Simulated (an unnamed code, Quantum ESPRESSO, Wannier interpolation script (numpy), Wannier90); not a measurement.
# Fe: anomalous Hall and Nernst conductivities from Wannier functions, part 3 of 3

Aim: the intrinsic anomalous Hall and Nernst conductivities of Fe, and how far they are converged.

Quantum ESPRESSO and Wannier90; PBEsol, plane waves, spinors with spin–orbit coupling; Wannier interpolation.

So far. Step 2 (Self-consistent run): The run ends ferromagnetic, in the typed pattern.

### 10. Berry-phase sums

Level of this step: Wannier interpolation of PBEsol plane-wave DFT on spinors with spin-orbit coupling, PseudoDojo norm-conserving fully relativistic potentials; rigid bands, intrinsic parts; majority spin along the axis (Wannier interpolation script (numpy)).

Now the model is summed over the zone. Several meshes show the convergence; the finer ones use the symmetry of the state to skip equivalent points.

A script takes Wannier90's subspace and gauge as they are, with no iterations of its own, and reads the exact spin matrices. Pairs of states closer than 0.02 eV are damped in the spin and orbital sums (the key broadening serves the optics alone). Meshes are rounded to multiples of the Wannier mesh, and the results are averaged over the point group, which imposes its zeros and equalities. The key l_leaves_out drops the listed p shells from the orbital operator. Vectors are given as (σ_yz, σ_zx, σ_xy). The axis is that of the majority spin, which the programs print as a positive magnetization (up less down electrons); the magnetic moment of electrons points against their spin, so papers that count along it give the other sign.

Input file berry.in:

```
seed = w
model = wannier90
reduce_mesh = true
fermi_energy = 18.19856
temperature = 300
threads = 4
electrons = 8
moments = 0.000 0.000 2.207
meshes = 49 49 49  105 105 105  154 154 154
outer_window = 9.52 69.79
frozen_window = 9.52 21.2
l_leaves_out = 2  # p shells of the metals
broadening = 0.05
plane = -0.5 -0.5 -0.0  1 0 0  0 1 0
plane_points = 61
node_window = 0.2
node_mesh = 14
```

On the command line:

```sh
$ python berry.py berry.in
```

Output:

```text
Wannier interpolation of Berry-phase quantities

 bands 38, functions 18, k-points 343 (7 7 7), neighbours 12
 states in the outer window: 30 to 37; frozen: 10 to 12
 subspace: Omega_I = 9.9086 A^2 [...]; least singular value of the projections 2.33e-01; [...]; share on the trial orbitals 0.9852
 total spread 18.0796 A^2
   n      centre (A)                     spread (A^2)
   1    0.0000    0.0000    0.0000     1.6054
   2    0.0000    0.0000    0.0000     1.6344
   3    0.0000    0.0000    0.0000     1.5606
   4    0.0000    0.0000    0.0000     1.5856
   5    0.0000    0.0000    0.0000     1.5606
   6    0.0000    0.0000    0.0000     1.5856
[...]
sums are averaged over 16 operations of the point group (8 with time reversal)
 Fermi level of the model for 8 electrons at 300 K: 18.1964 eV (-2 meV from the typed one)
 model ready after 19 s

 anomalous Hall conductivity at the Fermi level (S/cm)
   mesh            T = 0: yz          zx          xy    |  T: yz          zx          xy       seconds   points summed
   49   49   49          0.0         0.0      -829.7  |         0.0         0.0      -733.5      33.1    117649
  105  105  105          0.0         0.0      -726.5  |         0.0         0.0      -717.6      28.1     98784
  154  154  154          0.0         0.0      -704.3  |         0.0         0.0      -709.8      80.5    286062
 mesh 49 49 49: spin Hall z:xy x:yz y:zx     128.8     574.2     562.6; orbital    2108.5    2101.3    2125.0; Nernst   0.000   0.000   0.002
 mesh 105 105 105: spin Hall z:xy x:yz y:zx     129.1     623.1     647.3; orbital    2100.8    2103.9    2104.1; Nernst   0.000   0.000   0.247
 mesh 154 154 154: spin Hall z:xy x:yz y:zx     124.7     601.5     603.4; orbital    2101.9    2105.3    2104.7; Nernst   0.000   0.000   0.120
 largest part removed by the averaging on the shifted mesh 49 49 49 (noise of model and mesh): ahc 21, shc 177, ohc 13

 at the Fermi level, T = 300 K: states below 8.000, density of states 0.993 /eV a cell
 anomalous Nernst conductivity yz zx xy (A/(m K)):     0.000     0.000     0.120
 plasma energies xx yy zz (eV):    6.461    6.461    6.443
 spin moment of the model (muB):    0.000    0.000    2.209
 orbital moment about the atoms (muB):   0.0000   0.0000   0.0561
 spin Hall conductivity ((hbar/e) S/cm); rows current, columns field
   x         0.0        0.0        0.0
             0.0        0.0      601.5
             0.0     -603.4        0.0
   y         0.0        0.0     -601.5
             0.0        0.0        0.0
           603.4        0.0        0.0
   z         0.0      124.7        0.0
          -124.7        0.0        0.0
             0.0        0.0        0.0
 orbital (atom-centred) Hall conductivity ((hbar/e) S/cm); rows current, columns field
   x         0.0        0.0        0.0
             0.0        0.0     2105.3
             0.0    -2104.7        0.0
   y         0.0        0.0    -2105.3
             0.0        0.0        0.0
          2104.7        0.0        0.0
   z         0.0     2101.9        0.0
         -2101.9        0.0        0.0
             0.0        0.0        0.0
[...]
curvature map on 61 x 61 points: largest |Omega| x y z (A^2)        2.1        2.1        6.4

 touching points of neighbouring bands within 0.2 eV: 22 found (6 s; the search isn't exhaustive)
    k (fractional)              lower band  E-EF (eV)  Chern number
  -0.2511   0.2511   0.4265        7       0.051 line or unresolved
   0.2511  -0.2511   0.4265        7       0.051 line or unresolved
  -0.4726  -0.4726   0.4726        6       0.093       +1
  -0.4434   0.4434   0.2583        7       0.122 line or unresolved
  -0.4311   0.4311   0.2532        7       0.072 line or unresolved
   0.4311  -0.4311   0.2532        7       0.072 line or unresolved
  -0.3958   0.3958  -0.2336        7      -0.111 line or unresolved
   0.3958  -0.3958  -0.2336        7      -0.111 line or unresolved
   0.2288   0.2288  -0.2288        9      -0.034 line or unresolved
  -0.2228   0.2228  -0.2513        9       0.024 line or unresolved
   0.2228  -0.2228  -0.2513        9       0.024 line or unresolved
   0.2642  -0.2642  -0.4627        7       0.183 line or unresolved
  -0.2642   0.2642  -0.4627        7       0.183 line or unresolved
  -0.2288  -0.2288   0.2288        9      -0.034 line or unresolved
  -0.2625   0.2625  -0.4563        7       0.165 line or unresolved
   0.2625  -0.2625  -0.4563        7       0.165 line or unresolved
  -0.2609   0.2609  -0.2219        9       0.076 line or unresolved
   0.2609  -0.2609  -0.2219        9       0.076 line or unresolved
   0.4127  -0.4127   0.2440        7      -0.017 line or unresolved
  -0.4127   0.4127   0.2440        7      -0.017 line or unresolved
  -0.4694   0.4694   0.2657        7       0.199 line or unresolved
   0.4694  -0.4694   0.2657        7       0.199 line or unresolved

 done after 171 s
```

Elapsed: 2.9 min, on 4 threads of Arm Neoverse N1, shared host; peak memory 0.49 GiB; 11 min of CPU time.

The model follows the run's bands within 1.5 eV of the Fermi energy to 7.1 meV r.m.s. and 54 meV at worst, inside the 50 and 400 meV that were set as limits.

On the meshes from coarse to fine the Hall conductivity along the spin axis at 300 K reads -733, -718 and -710 S/cm. The last step changes it by about 1 %, so at the Fermi energy the sum has settled for this model.

On the meshes from coarse to fine the spin Hall component z:xy at 300 K reads 129, 129 and 125 (hbar/e) S/cm. The last step changes it by about 4 %.

T = 300 K, mesh [154, 154, 154]. The anomalous Hall conductivity, xy by shift of the Fermi energy, zero at the neutral filling:

```csv
shift of the Fermi energy (eV),"anomalous Hall conductivity, xy (S/cm)"
-1.50,446
-1.40,-224
-1.30,-436
-1.20,-792
-1.10,-1036
-1.00,-950
-0.90,-664
-0.80,295
-0.65,160
-0.55,-90.9
-0.45,-344
-0.35,-664
-0.25,-655
-0.15,-648
-0.05,-693
0.00,-710
0.05,-711
0.15,-612
0.25,-643
0.35,-688
0.45,-368
0.55,-413
0.65,-408
0.80,-383
0.90,-387
1.00,-396
1.10,-407
1.20,-420
1.30,-440
1.40,-471
1.50,-387
```

T = 300 K, mesh [154, 154, 154]. Table of spin Hall conductivity, z:xy by shift of the Fermi energy, zero at the neutral filling:

shift of the Fermi energy (eV), spin Hall conductivity, z:xy ((hbar/e) S/cm) and a bar from the least value:
```
    -1.50       -254 ##
    -1.40       -221 ###
    -1.30       -308 
    -1.20       -199 ####
    -1.10        -63 #########
    -1.00         69 #############
    -0.90        541 ##############################
    -0.80        129 ###############
    -0.65         33 ############
    -0.55         46 #############
    -0.45          8 ###########
    -0.35        -65 #########
    -0.25          2 ###########
    -0.15         61 #############
    -0.05        105 ###############
     0.00        125 ###############
     0.05        130 ###############
     0.15         78 ##############
     0.25         71 #############
     0.35         57 #############
     0.45        -34 ##########
     0.55        -55 #########
     0.65        -56 #########
     0.80        -43 #########
     0.90        -33 ##########
     1.00        -22 ##########
     1.10        -12 ##########
     1.20          3 ###########
     1.30         26 ############
     1.40         52 #############
     1.50         91 ##############
```

The orbital current is built from atom-centred L of d and f shells and p of p-block atoms; its size, and at times its sign, hang on that choice and on the model.

T = 300 K, mesh [154, 154, 154]. Table of orbital Hall conductivity, z:xy by shift of the Fermi energy, zero at the neutral filling:

shift of the Fermi energy (eV), orbital Hall conductivity, z:xy ((hbar/e) S/cm) and a bar from the least value:
```
    -1.50       3507 #############################
    -1.35       3276 ##########################
    -1.20       3278 ##########################
    -1.05       3560 ##############################
    -0.95       3020 ######################
    -0.80       2255 ##########
    -0.65       2242 ##########
    -0.50       2244 ##########
    -0.35       2239 ##########
    -0.20       2234 ##########
    -0.05       2139 #########
     0.00       2102 ########
     0.05       2063 #######
     0.20       1950 ######
     0.35       1773 ###
     0.50       1728 ##
     0.65       1730 ##
     0.80       1713 ##
     0.95       1691 ##
     1.05       1675 ##
     1.20       1656 #
     1.35       1678 ##
     1.50       1569
```

Sign(Ω) log10(1 + |Ω|/Å²), Ω along z of the filled states over k along [1.0, 0.0, 0.0] and k along [0.0, 1.0, 0.0].

Ten even steps from '_' (0.000) to '@' (0.562), each cell a mean:
```
++==__....________......::====--::......____________..____==
..==__................::--++@@**______________________..____
....______..........::::::::--==..________________________..
__....__________________________..__________________________
____....____________________________________________________
____....____________________________________________________
__....::______________..........____________________________
......::__________......::::::::..________________________..
..::::::__________..::::....::--::..____________________....
::====::________....::..________..::....__________....____::
==##%%::________....--::____________--::..________..--**----
----**--..________..::--____________::--....________::%%##==
::____....__________....::..________..::....________::====::
....____________________..::--::....::::..__________::::::..
..________________________..::::::::......__________::......
____________________________..........______________::....__
____________________________________________________....____
____________________________________________________....____
__________________________..__________________________....__
..________________________..==--::::::::..........______....
____..______________________**@@++--::................__==..
==____..____________......::--====::......________....__==++
```
Columns: k along [1.0, 0.0, 0.0] from -0.5 to 0.5; rows upwards: k along [0.0, 1.0, 0.0] from -0.5 to 0.5.

Touching points found near the Fermi energy:

```csv
k1,k2,k3,lower band of the model,E - EF (eV),Chern number (0: line or unresolved)
-0.2511,0.2511,0.4265,7,0.051,0
0.2511,-0.2511,0.4265,7,0.051,0
-0.4726,-0.4726,0.4726,6,0.093,1
-0.4434,0.4434,0.2583,7,0.122,0
-0.4311,0.4311,0.2532,7,0.072,0
0.4311,-0.4311,0.2532,7,0.072,0
-0.3958,0.3958,-0.2336,7,-0.111,0
0.3958,-0.3958,-0.2336,7,-0.111,0
0.2288,0.2288,-0.2288,9,-0.034,0
-0.2228,0.2228,-0.2513,9,0.024,0
0.2228,-0.2228,-0.2513,9,0.024,0
0.2642,-0.2642,-0.4627,7,0.183,0
-0.2642,0.2642,-0.4627,7,0.183,0
-0.2288,-0.2288,0.2288,9,-0.034,0
-0.2625,0.2625,-0.4563,7,0.165,0
0.2625,-0.2625,-0.4563,7,0.165,0
-0.2609,0.2609,-0.2219,9,0.076,0
0.2609,-0.2609,-0.2219,9,0.076,0
0.4127,-0.4127,0.244,7,-0.017,0
-0.4127,0.4127,0.244,7,-0.017,0
-0.4694,0.4694,0.2657,7,0.199,0
0.4694,-0.4694,0.2657,7,0.199,0
```

### 11. Spin Hall conductivity by postw90

postw90 gives one component by its own formula, as a check of size and sign.

Input file w.win:

```
(the same file with)
berry = true
berry_task = shc
shc_method = qiao
berry_kmesh = 42 42 42
shc_alpha = 1
shc_beta = 2
shc_gamma = 3
kubo_adpt_smr = false
kubo_smr_fixed_en_width = 0.05
fermi_energy_min = 17.1986
fermi_energy_max = 19.1986
fermi_energy_step = 0.1
```

On the command line:

```sh
$ OMP_NUM_THREADS=1 mpirun -n 4 postw90.x w > shc.out
```

Output:

```text
[excerpt: banners, tables of k-points and intermediate centres left out]
                                    SYSTEM
                                    ------
                              Lattice Vectors (Ang)
                    a_1    -1.420163   1.420163   1.420163
                    a_2     1.420163  -1.420163   1.420163
                    a_3     1.420163   1.420163  -1.420163
                   Unit Cell Volume:      11.45710  (Ang^3)
                        Reciprocal-Space Vectors (Ang^-1)
                    b_1     0.000000   2.212135   2.212135
                    b_2     2.212135   0.000000   2.212135
                    b_3     2.212135   2.212135   0.000000
 *----------------------------------------------------------------------------*
 |   Site       Fractional Coordinate          Cartesian Coordinate (Ang)     |
 +----------------------------------------------------------------------------+
 | fe   1   0.00000   0.00000   0.00000   |    0.00000   0.00000   0.00000    |
 *----------------------------------------------------------------------------*
 *-------------------------------- POSTW90 -----------------------------------*
 |  Number of Wannier Functions               :                18             |
 |  Number of electrons per state             :                 1             |
 |  Scissor shift applied to conduction bands :             0.000             |
 |  Number of valence bands                   :       not defined             |
 |  Fermi energy     :      21 steps from   17.199 to   19.199 eV             |
 |  Output verbosity (1=low, 5=high)          :                 1             |
 |  Timing Level (1=low, 5=high)              :                 1             |
 |  Optimisation (0=memory, 3=speed)          :                 3             |
[... cut ...]
 +----------------------------------------------------------------------------+
 | Completeness relation is fully satisfied [Eq. (B1), PRB 56, 12847 (1997)]  |
 +----------------------------------------------------------------------------+
 |                  b_k Vectors (Ang^-1) and Weights (Ang^2)                  |
 |                  ----------------------------------------                  |
 |            No.         b_k(x)      b_k(y)      b_k(z)        w_b           |
 |            ---        --------------------------------     --------        |
 +----------------------------------------------------------------------------+
 |                           b_k Directions (Ang^-1)                          |
 |                           -----------------------                          |
 |            No.           x           y           z                         |
 |            ---        --------------------------------                     |
 +----------------------------------------------------------------------------+
 Reading restart information from file w.chk :
 written on   at 19:31:18 ... done
 Reading overlaps from w.mmn in get_AA_R
 Reading spin matrices from w.spn in get_SS_R : Created
 Reading spin matrices from w.spn in get_SHC_R : Created
 Reading overlaps from w.mmn in get_SHC_R
 Properties calculated in module  b e r r y
   * Spin Hall Conductivity
     Qiao's SHC (Phys.Rev.B 98.214402)
     Fermi energy scan
 Calculation started
 Interpolation grid: 42 42 42
 Using fixed smearing
       fixed smearing width    0.050 eV
 Output data files related to Spin Hall conductivity:
   * w-shc-fermiscan.dat
 All done: postw90 exiting
```

Hardware: 4 MPI ranks.

T = 0 K, mesh [42, 42, 42]. The spin Hall conductivity, z:xy by shift of the Fermi energy, zero at the Fermi energy typed for the model:

```csv
shift of the Fermi energy (eV),"spin Hall conductivity, z:xy ((hbar/e) S/cm)"
-1.000,-76.4
-0.900,628
-0.800,124
-0.700,-85.3
-0.600,58.1
-0.500,30.6
-0.400,14.3
-0.300,-88.5
-0.200,11.6
-0.100,76
0.000,39.4
0.100,85.6
0.200,563
0.300,39.1
0.400,23.8
0.500,-45.1
0.600,-52.5
0.700,-80.7
0.800,-69.6
0.900,-46.4
1.000,-31.3
```

The scan is centred on the Fermi energy typed for the model. At zero temperature and on this coarse mesh it is a rough check: at zero shift it gives 39.4, and the dense sum at 300 K gave 125 for this component. The two also damp close pairs of states differently (0.05 and 0.02 eV), which matters where spin–orbit splittings are that small.

### 12. Size in conductance quanta

The volume an atom is 11.46 Å³, and its cube root, d = 2.25 Å, serves as a length scale. One conductance quantum over that length gives (e²/h)/d = 3.874×10⁻⁵ S / 2.25×10⁻⁸ cm = 1722 S/cm. The computed -710 S/cm is -0.41 of that. For a sample with a resistivity of 50 μΩ cm (σ = 2×10⁴ S/cm, a value assumed for the example) the Hall angle would be -710/20000 = -3.5 %.

### 13. Summary of results

```yaml
state: ferromagnetic
anomalous_hall_conductivity_at_300_k_yz_zx_xy: 0, 0, -710 S/cm
anomalous_nernst_conductivity_at_300_k: 0, 0, 0.12 A/(m K), in doubt
spin_hall_conductivity_z_xy_spin_current_field_at_300_k: 125 (hbar/e) S/cm
wannier_functions: 18, miss along the path 7.1 meV r.m.s. near the Fermi energy
```

**Reading.** At 300 K the intrinsic Hall conductivity along the spin axis is -710 S/cm. The spin Hall conductivity z:xy is 125 (hbar/e) S/cm (in doubt, see below). In doubt: the Nernst value (not converged in the mesh) and the spin Hall value (on the coarsest mesh the averaging over the point group removed a part that isn't small against it). A shift of the Fermi energy by ±0.1 eV moves the largest component between -711 and -660 S/cm. The curvature on the map reaches about 6.4 Å². The search found 1 touching points with a Chern number within 0.2 eV of the Fermi energy; their charges sum to +1, so the list is not whole. In the results only the spin Hall component with the spin along the moments is given; where spin–orbit splittings are small, it also hangs on the damping of close pairs (0.02 eV here). Only the intrinsic part is computed; wherever there are carriers, scattering adds side-jump and skew parts of either sign. The typed magnetic state was kept.

Computed beside measured (counted along the magnetisation):

```csv
run,computed (S/cm),measured,ratio
PBEsol,710,1032,0.69
```

How well it matches: The last run gives 0.69 of the measured value, the right size but not more. The cited paper computes 753 S/cm itself, close to the value here, so the miss is not peculiar to this run. The direction of the moments in the measurement isn't matched here. Measured values hold side-jump and skew-scattering parts, disorder and temperature, and differ between samples; the intrinsic part is sensitive to where the functional puts states near the Fermi energy.

[Logs and program files are shortened in this print: banners, set-up blocks, solver, clock and traceback lines can be left out without a mark of their own.]

[Logs are printed without paths, hosts, clocks, repeated set-up lines and the standing remarks that a program may print on its own settings, such as how far it seeks lower states.]

[Hosts, paths, dates, database ids (printed as entryN), source tags and the programs' standing remarks are cut or masked in the printed files.]

[Where a cell is said to come from a database of computed structures, the database is the Materials Project.]

[Lattice constants of own cells that a recipe calls measured were typed without a cited source.]

[This study's Quantum ESPRESSO runs used version 7.5.]
